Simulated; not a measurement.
# Charge state 0 of Al_N in AlN (F-43m), part 2 of 2

Wanted: the geometry of Al_N at charge 0 in AlN (F-43m), and the states that it brings. We take a cell of 54 host atoms with 1 N taken out and 1 Al put in.

Plane-wave PAW DFT, r2SCAN; relaxation and single points of a defect supercell.

So far: The structure; Relaxation, r2SCAN.

### Step 3. Single point on the relaxed structure

Level of this step: plane-wave PAW DFT, r2SCAN; single point of a neutral defect supercell on the structure relaxed with r2SCAN; PAW set soft_1.

The relaxed structure is kept and the sampling changed to a 2×2×2 shifted mesh. This run also reports how far each state near the gap is spread, and the spin density at the nuclei.

The sampling is now a 2×2×2 shifted mesh.

Contents of q0_M2.point/input.yaml:

```yaml
crystal:
  checkpoint: "../q0_M2.relax.run"
  host: checkpoint
basis:
  ecutwfc: 500
  xc_grid: 2
hamiltonian:
  xc: r2scan
  pseudopotentials: { kind: paw, paw: { folder: soft_1 } }
kpoints:
  mp_grid: { grid: [2, 2, 2], shift: [0.5, 0.5, 0.5] }
magnetization:
  spin_polarized: true
  initial_magnetization: 2
  spin_locking: { lock_magnetization: hard }
scf:
  occupations: { method: fermi_dirac, width: 0.01 }
  max_iter: 80
output:
  forces: true
  eigenvalues: true
  charged_corrections:
    epsilon: 4.64
    static_epsilon: 8.51
    defect_position: [0.416667, 0.416667, 0.416667]
  eigenstates: { localisation: true }
  populations: true
  efg: {}
  band_densities: [{ bands: [v1, v1] }, { bands: [c1, c1] }]
  write_density: true
  write_potential: true
  volumetric_format: npy
  elf: true
checkpoint:
  read: "../q0_M2.relax.run"
  write: "../q0_M2.point.run"
  compress: false
  write_wavefunctions: false
  write_every: 100000
```

Run with:

```console
dft run input.yaml --threads 4 --pin off --max-ram 7536MiB --backend cpu --events-out ev --progress --plain --runs-dir out
```

Numbers of over 12 decimals in the logs are rounded to 6 here.

Output:

```text
[...]
crystal.checkpoint: the structure is that of <dir>, a `relax` run, at its step 7: its result, under r2scan at a charge of 0 e; 54 atoms read, 0 with a starting moment; crystal.structure_sha256 for this input is
[...]
Crystal: 54 atoms, lattice volume = 563.102 Å³
Basis set: ecut = 500 eV, 14331 PW (Γ), exchange–correlation on 144×144×144 points (8 copies of the dense FFT grid, shifted against one another)
Bands: 162, of which v1, the nominal top of the filled ones, is band 107 counted from 1 (106 counted from 0)
Symmetry: 1 space group operations
[...]
k-points: 4 of 8 (time reversal used)
[...]
Stability of the state it starts from, as read at its close in the collinear treatment: not read, because the mixer in use, unlike msr1, does not test its closes by its own steps (another_mixer); its run was given moments
Starting moments: Σ|m| = 2 μB on 54 of 54 sites; this step starts from the density that it was given
[...]
SCF iter  12: F=-25210.354970 eV  HF=-25210.354970 eV  |F-HF|=1.64e-9  |Δ(HF+E_count)|=   1.68e-8  Δρ=8.63e-7 (↑7.27e-7 ↓8.63e-7)  dr2=1.38e-8  dr2_τ=5.04e-11  dr2_m=3.32e-10  M=2.000 μB ∫|m|=2.164 μB  ethr=1.82e-11  ⟨swp⟩=7.5  Hψ=5860  notcnv=0
SCF 1 converged in 12 iterations: F = -25210.354970 eV  dr2 = 1.38e-8
[...]
this state was not tested for a lower state beside it, because the mixer in use, unlike msr1, does not test its closes by its own steps (another_mixer; see scf.mixing.algorithm and scf.lower_state_search)
SCF converged after 12 iterations
Magnetization: 2.0000 μB (108.0000 up, 106.0000 down)
Absolute magnetization: 2.1756 μB (∫|ρ↑−ρ↓|, with the PAW one-centre terms)
[...]
Per-site moments (μB) at R_I (Å): [(-3.5366132929032133e-6, 0.779527), (-0.000678207, 0.778356), (0.00389399, 0.760709), [... 51 left out ...]
Free energy (F): -25210.354970 eV
[...]
Internal energy: -25210.354970 eV  (E = F + TS)
E sigma→0 (E₀):  -25210.354970 eV
Fermi energy:    10.151162 (↑ 10.325636, ↓ 10.151162) eV
[...]
--- Forces (eV/Å), atoms counted from 1 ---
  atom   1  Al     0.04749599     0.04338329     0.04452268
  atom   2  N     -0.02313007    -0.01777316    -0.02183729
  [... 9 atoms left out ...]
  atom  12  N     -0.10744884    -0.04472732    -0.00065522
  [... 3 atoms left out ...]
  atom  16  N     -0.10952129     0.00216096    -0.04605096
  [... 7 atoms left out ...]
  atom  24  N     -0.04129148    -0.11069577     0.01435192
  [... 2 atoms left out ...]
  atom  27  Al    -0.07364304    -0.00411817     0.00510554
  atom  28  Al     0.01341942    -0.01158474    -0.02286310
  atom  29  Al     0.08878675     0.05938959    -0.01420169
  [... 2 atoms left out ...]
  atom  32  N     -0.04287498     0.01408228    -0.11022595
  atom  33  Al     0.10100192    -0.02509676     0.06621518
  [... 10 atoms left out ...]
  atom  44  N      0.01760304    -0.03470350    -0.10522489
  atom  45  Al    -0.08937512     0.07844287     0.07164432
  [... 9 atoms left out ...]
  max |Σ_I F_I| component: 1.86e-2 eV/Å
--- PAW observables at the nuclei: V_zz in 10²¹ V/m², potentials from the cell's mean, atoms counted from 1 ---
  [... 22 lines on atoms farther from the defect left out ...]
  atom  12  N  V_zz =    +1.170172   η = 0.8328   by run symmetry: allowed
            electrostatic potential = -516.711697 V   contact ρ = 1411.242891 e/Å³   contact ρ_s (e/Å³): all electrons +0.421436, valence +0.486494
  [... 6 lines on atoms farther from the defect left out ...]
  atom  16  N  V_zz =    +1.162609   η = 0.8362   by run symmetry: allowed
[...]
atom  24  N  V_zz =    +1.158271   η = 0.8372   by run symmetry: allowed
[...]
atom  27  Al V_zz =    -1.581072   η = 0.0578   by run symmetry: allowed
[...]
atom  28  Al V_zz =    -8.798975   η = 0.0039   by run symmetry: allowed
[...]
atom  29  Al V_zz =    +1.668350   η = 0.6092   by run symmetry: allowed
[...]
atom  32  N  V_zz =    +1.151444   η = 0.8449   by run symmetry: allowed
[...]
atom  33  Al V_zz =    +1.695136   η = 0.5770   by run symmetry: allowed
[...]
atom  44  N  V_zz =    +1.154066   η = 0.8254   by run symmetry: allowed
[...]
atom  45  Al V_zz =    +1.924923   η = 0.4609   by run symmetry: allowed
[...]
--- Band table (eV; the first three rows and the last of 8) ---
[...]
[... further k-points left out ...]
--- Löwdin populations: 54 sites ---
  site symbol       q [e]    m [muB]
     0     Al      1.8836    -0.0003
     1      N      6.0421    -0.0007
  [... 9 atoms left out ...]
    11      N      6.0380     0.0658
  [... 3 atoms left out ...]
    15      N      6.0381     0.0658
  [... 7 atoms left out ...]
    23      N      6.0378     0.0670
  [... 2 atoms left out ...]
    26     Al      2.1881    -0.0282
    27     Al      3.2959     0.9268
    28     Al      2.0989     0.1603
  [... 2 atoms left out ...]
    31      N      6.0380     0.0668
    32     Al      2.0979     0.1631
  [... 10 atoms left out ...]
    43      N      6.0382     0.0667
    44     Al      2.0919     0.1760
  [... 9 atoms left out ...]
  spilling = 0.008302 (of n_electrons = 214.000000)
--- Band densities, each state counted as filled ---
  window                                       electrons  max residual (eV)  cut levels
  bands: [v1, v1]                    1.000000 + 1.000000             2.0e-4           0
  bands: [c1, c1]                    1.000000 + 1.000000             1.1e-4           0
```

Run time: 4.7 min. Hardware: 4 threads of AMD EPYC 7571, shared host; peak memory 3 GiB; 18 min of CPU time.

Reading the cycles: dr2 is the Hartree energy of the density residual (eV), the measure of convergence; HF is the Harris–Foulkes estimate of the energy, which meets the free energy F at convergence.

Under r2SCAN at a 2×2×2 shifted mesh the largest force component on this structure is 0.11 eV/Å, so it isn't at rest in these settings.

States next to the filling edge at the first k-point, on the run's own zero (eigenstates.tsv). The participation number counts the atoms that a state is spread over, of 54; bands count from 0.

| spin | band | energy (eV) | occupation | participation | largest share on | share |
| --- | --- | --- | --- | --- | --- | --- |
| down | 100 | 6.465 | 1.00 | 25.1 | N10 | 0.09 |
| down | 101 | 6.467 | 1.00 | 25.1 | N54 | 0.08 |
| down | 102 | 6.666 | 1.00 | 20.0 | N52 | 0.10 |
| down | 103 | 6.666 | 1.00 | 20.0 | N36 | 0.11 |
| down | 104 | 6.765 | 1.00 | 9.5 | Al28 | 0.29 |
| down | 105 | 9.922 | 1.00 | 6.8 | Al28 | 0.32 |
| down | 106 | 10.972 | 0.00 | 7.1 | Al28 | 0.31 |
| down | 107 | 10.979 | 0.00 | 7.2 | Al28 | 0.31 |
| down | 108 | 11.410 | 0.00 | 38.0 | Al27 | 0.07 |
| down | 109 | 11.730 | 0.00 | 40.4 | Al45 | 0.06 |
| down | 110 | 11.734 | 0.00 | 40.3 | Al19 | 0.06 |
| up | 102 | 6.430 | 1.00 | 26.2 | N54 | 0.08 |
| up | 103 | 6.652 | 1.00 | 19.3 | N36 | 0.11 |
| up | 104 | 6.652 | 1.00 | 19.3 | N52 | 0.10 |
| up | 105 | 9.464 | 1.00 | 6.5 | Al28 | 0.32 |
| up | 106 | 9.479 | 1.00 | 6.6 | Al28 | 0.32 |
| up | 107 | 9.665 | 1.00 | 6.9 | Al28 | 0.31 |
| up | 108 | 11.390 | 0.00 | 38.4 | Al27 | 0.07 |
| up | 109 | 11.663 | 0.00 | 41.5 | Al29 | 0.06 |
| up | 110 | 11.666 | 0.00 | 41.3 | Al45 | 0.06 |
| up | 111 | 12.048 | 0.00 | 33.0 | Al27 | 0.09 |
| up | 112 | 12.411 | 0.00 | 37.5 | Al29 | 0.06 |

Under r2SCAN at the first k-point of a 2×2×2 shifted mesh, the highest filled state is spin down, spread over 7 of 54 atoms, and the lowest empty one, 1.05 eV above it, is spin down, spread over 7 of 54 atoms.

Valence electrons by atom (Löwdin), nearest atoms first, with the excess over far atoms of the same element, which can also hold differences between inequivalent host sites (the log counts sites from 0):

| atom | distance from the centre (Å) | electrons | excess |
| --- | --- | --- | --- |
| Al28 | 0.10 | 3.296 | 1.405 |
| Al33 | 2.21 | 2.098 | 0.207 |
| Al29 | 2.21 | 2.099 | 0.208 |
| Al45 | 2.22 | 2.092 | 0.201 |
| Al27 | 2.29 | 2.188 | 0.297 |
| N16 | 3.14 | 6.038 | -0.007 |
| N12 | 3.14 | 6.038 | -0.008 |
| N32 | 3.14 | 6.038 | -0.007 |

The largest moments in the atoms' spheres: Al28 0.23, N24 0.05, N40 0.05, N44 0.05, N32 0.05, N12 0.05 μB.

Isotropic hyperfine couplings from the contact spin densities (Fermi contact term with core polarisation, no dipolar part), the largest:

| atom | isotope | distance from the centre (Å) | contact spin density (e/Å³) | A (MHz) |
| --- | --- | --- | --- | --- |
| Al45 | 27Al | 2.22 | 1.39 | 119.9 |
| Al33 | 27Al | 2.21 | 1.28 | 111.0 |
| Al29 | 27Al | 2.21 | 1.26 | 108.5 |
| Al27 | 27Al | 2.29 | -0.300 | -25.9 |
| Al28 | 27Al | 0.10 | 0.224 | 19.3 |
| Al19 | 27Al | 4.76 | 0.170 | 14.6 |
| Al3 | 27Al | 4.76 | 0.168 | 14.5 |
| Al7 | 27Al | 4.76 | 0.168 | 14.5 |
| N24 | 14N | 3.14 | 0.429 | 10.3 |
| N32 | 14N | 3.14 | 0.428 | 10.2 |

Spin density in the ac plane at fractional y = 0.417, through the centre, with atoms of N and Al within 0.45 Å of it.

Ten even steps from '0' (-0.01 e/Å³) to '9' (0.15 e/Å³), each cell a mean:
```
00000000000000000000011100
00000000000000000000000000
10000000000000000000000001
21000000001000000000000001
23100000001100000000000000
12331000001100000000000000
01682000001210000000000000
00231000000110000000000000
00000013320000000000000000
00000136752000000000000000
00000136984100000000000000
00000135774100000000000000
00100013431000000011000000
11210011210002210023110000
01120000000025641012111000
00000000000138983100000000
00000000000137985100000000
00000000000023553100000000
00000000000001221000000000
00000000000000000011000000
00000000001000000155100000
00000000001100000157100000
00000000001000000011321000
00000000000100000000131100
```
Columns run along a (9.3 Å), rows up along c (9.3 Å). Atoms in or near the plane, at fractional coordinates: N at (0.08, 0.08), N at (0.07, 0.42), N at (0.08, 0.76), N at (0.42, 0.07), Al at (0.41, 0.41), N at (0.42, 0.76), N at (0.76, 0.08), N at (0.76, 0.42), N at (0.75, 0.75).

Valence density in the ac plane at fractional y = 0.417, through the centre, with atoms of N and Al within 0.45 Å of it. It is the smooth field of the valence electrons, not physical close to the nuclei.

Values in e/Å³, 13 rows by 16 columns, each cell a mean:
```
0.2 0.3 0.4 0.3 0.2 0.2 0.3 0.5 0.4 0.2 0.1 0.2 0.4 0.4 0.3 0.2
0.7 0.4 0.2 0.1 0.2 0.6 0.6 0.3 0.1 0.1 0.4 0.6 0.3 0.1 0.1 0.3
2.1 2.5 0.8 0.2 0.3 1.2 2.8 1.7 0.3 0.2 0.7 2.4 2.0 0.5 0.1 0.4
1.2 2.8 1.8 0.5 0.2 0.6 2.2 2.6 0.9 0.2 0.4 1.8 2.9 1.4 0.3 0.3
0.2 0.5 0.6 0.3 0.2 0.2 0.4 0.6 0.5 0.2 0.1 0.3 0.7 0.6 0.3 0.1
0.3 0.2 0.1 0.1 0.2 0.3 0.3 0.2 0.1 0.1 0.3 0.3 0.2 0.1 0.1 0.3
1.6 1.3 0.3 0.1 0.2 0.2 0.2 0.2 0.2 0.1 0.5 1.7 1.3 0.3 0.1 0.5
2.2 3.3 1.4 0.3 0.3 0.3 0.1 0.2 0.3 0.2 0.4 2.2 3.3 1.5 0.3 0.4
0.5 1.4 1.1 0.4 0.2 0.4 0.3 0.2 0.3 0.3 0.2 0.5 1.3 1.1 0.4 0.2
0.2 0.2 0.2 0.2 0.2 0.2 0.3 0.2 0.2 0.2 0.2 0.2 0.2 0.2 0.2 0.2
1.0 0.8 0.2 0.1 0.2 0.6 0.7 0.3 0.1 0.1 0.4 0.9 0.6 0.2 0.1 0.4
2.0 3.0 1.3 0.3 0.3 1.3 2.9 1.7 0.4 0.2 0.6 2.5 2.7 0.9 0.2 0.4
0.8 2.2 1.8 0.5 0.2 0.6 2.1 2.5 0.9 0.2 0.3 1.2 2.5 1.5 0.4 0.2
```
Columns run along a (9.3 Å), rows up along c (9.3 Å). Atoms in or near the plane, at fractional coordinates: N at (0.08, 0.08), N at (0.07, 0.42), N at (0.08, 0.76), N at (0.42, 0.07), Al at (0.41, 0.41), N at (0.42, 0.76), N at (0.76, 0.08), N at (0.76, 0.42), N at (0.75, 0.75).

Electrostatic potential energy in the ac plane at fractional y = 0.417, through the centre, with atoms of N and Al within 0.45 Å of it. With pseudopotentials it is smooth inside the atoms' cores, unlike the true potential.

Values in eV, 13 rows by 16 columns, each cell a mean:
```
 -6   5   9   6  -5  -6   2   8   9  -1  -7  -3   8   9   3  -6
  0   5  10  10   7   1   2  10  12   9   4   2   8  11  11   6
-20 -25   2   7   7  -4 -30 -11   9  10   5 -23 -17   8  10   9
 -6 -30 -14   1  -5  -1 -20 -27   0  -1   0 -14 -33  -7   2   0
 -4   4   7   7  -3  -4   5   7   7  -4  -7  -2   4   6   0  -7
 -3   5  11  11   7   3   6  11  11   7  -1  -1   8  11   9   1
-11  -5  10  11   6  -4   0   4  11  12   8 -11  -6  10  11   9
-20 -38  -6   9   7  -1  10   4   3   8   7 -19 -38  -7   5   5
 -3  -7  -2   2  -1   2   0  -2  -1   2  -4  -2  -6  -1  -2  -6
 -5   5   9   5  -4  -2   7   8   8   7  -2  -5   3   9   6  -4
 -1   3  10  10   7   3   5  11  12  11   8  -1   4   9  10   8
-18 -35  -5   8   7  -5 -32 -12   8   7   6 -25 -29   2   7   8
 -2 -20 -14   2  -4  -2 -19 -25   0  -4  -3  -6 -25  -9  -1  -4
```
Columns run along a (9.3 Å; values clipped at the 3rd and 97th percentile), rows up along c (9.3 Å). Atoms in or near the plane, at fractional coordinates: N at (0.08, 0.08), N at (0.07, 0.42), N at (0.08, 0.76), N at (0.42, 0.07), Al at (0.41, 0.41), N at (0.42, 0.76), N at (0.76, 0.08), N at (0.76, 0.42), N at (0.75, 0.75).

From the caveats of place-levels on the r2SCAN run of this state at a 2×2×2 shifted mesh, each cut to its opening words:

- charge 0 (2 μB): its alignment with the host at atomic sites is doubtful: the mean over the far sites moves by +0.1448 eV from their farther parts to their nearer, more than [...]
- charge 0 (2 μB): flagged: stability check not made

### Step 4. Summary of results

```json
{
  "charge": "0",
  "total moment": "2.00 μB, locked in the input",
  "energy gained in the first finished relaxation of this state as set up": "9.64 eV, from the randomly displaced start",
  "largest displacement from the ideal sites": "0.40 Å",
  "neighbours of Al28": "Al 2.19, Al 2.25, Al 2.25, Al 2.25, N 3.12, N 3.12, N 3.12, N 3.14, N 3.14, N 3.15, N 3.15, N 3.15, N 3.15 Å",
  "move of Al28 off its site": "0.10 Å",
  "highest filled state at the first k-point": "spin down, spread over 7 of 54 atoms",
  "lowest empty state at the first k-point": "1.05 eV above it, spin down, spread over 7 of 54 atoms",
  "largest contact hyperfine coupling": "120 MHz (27Al, Al45)"
}
```

**Reading.** At charge 0 the cell relaxes by 9.64 eV from its start (a figure that depends in part on that start) in its first finished relaxation; after the last one (r2SCAN) atoms stand up to 0.40 Å from the ideal sites; at the first k-point the highest filled state is spread over 7 of 54 atoms and the lowest empty one lies 1.05 eV above it. place-levels (r2SCAN) holds charge 0 at 2 μB (lowest) and 0 μB (0.17 eV over the lowest), and puts (+1/0) at 2.88 eV (no change of the lowest state) and (0/−1) at 3.71 eV above the valence top, with a gap of 3.92 eV. The energy fell by 9.640 eV from the randomly displaced start; against the sites as typed, Al27 ends farthest off, by 0.40 Å, once the mean shift is taken out. What this leaves open: r2SCAN makes the gap too small and tends to spread out bound carriers; force components of up to 0.11 eV/Å remain in a run at the final settings.

[Logs are printed without paths, hosts, clocks, repeated set-up lines and the standing remarks that a program may print on its own settings, such as how far it seeks lower states.]

[Hosts, paths, dates, database ids (printed as entryN), source tags and the programs' standing remarks are cut or masked in the printed files.]

[A defect's name tells the site on which it was built; relaxed atoms can leave that site.]

[For some hosts the program warned that the k-mesh of the response run may be too coarse for force constants and the static dielectric constant; such warnings are not shown here.]
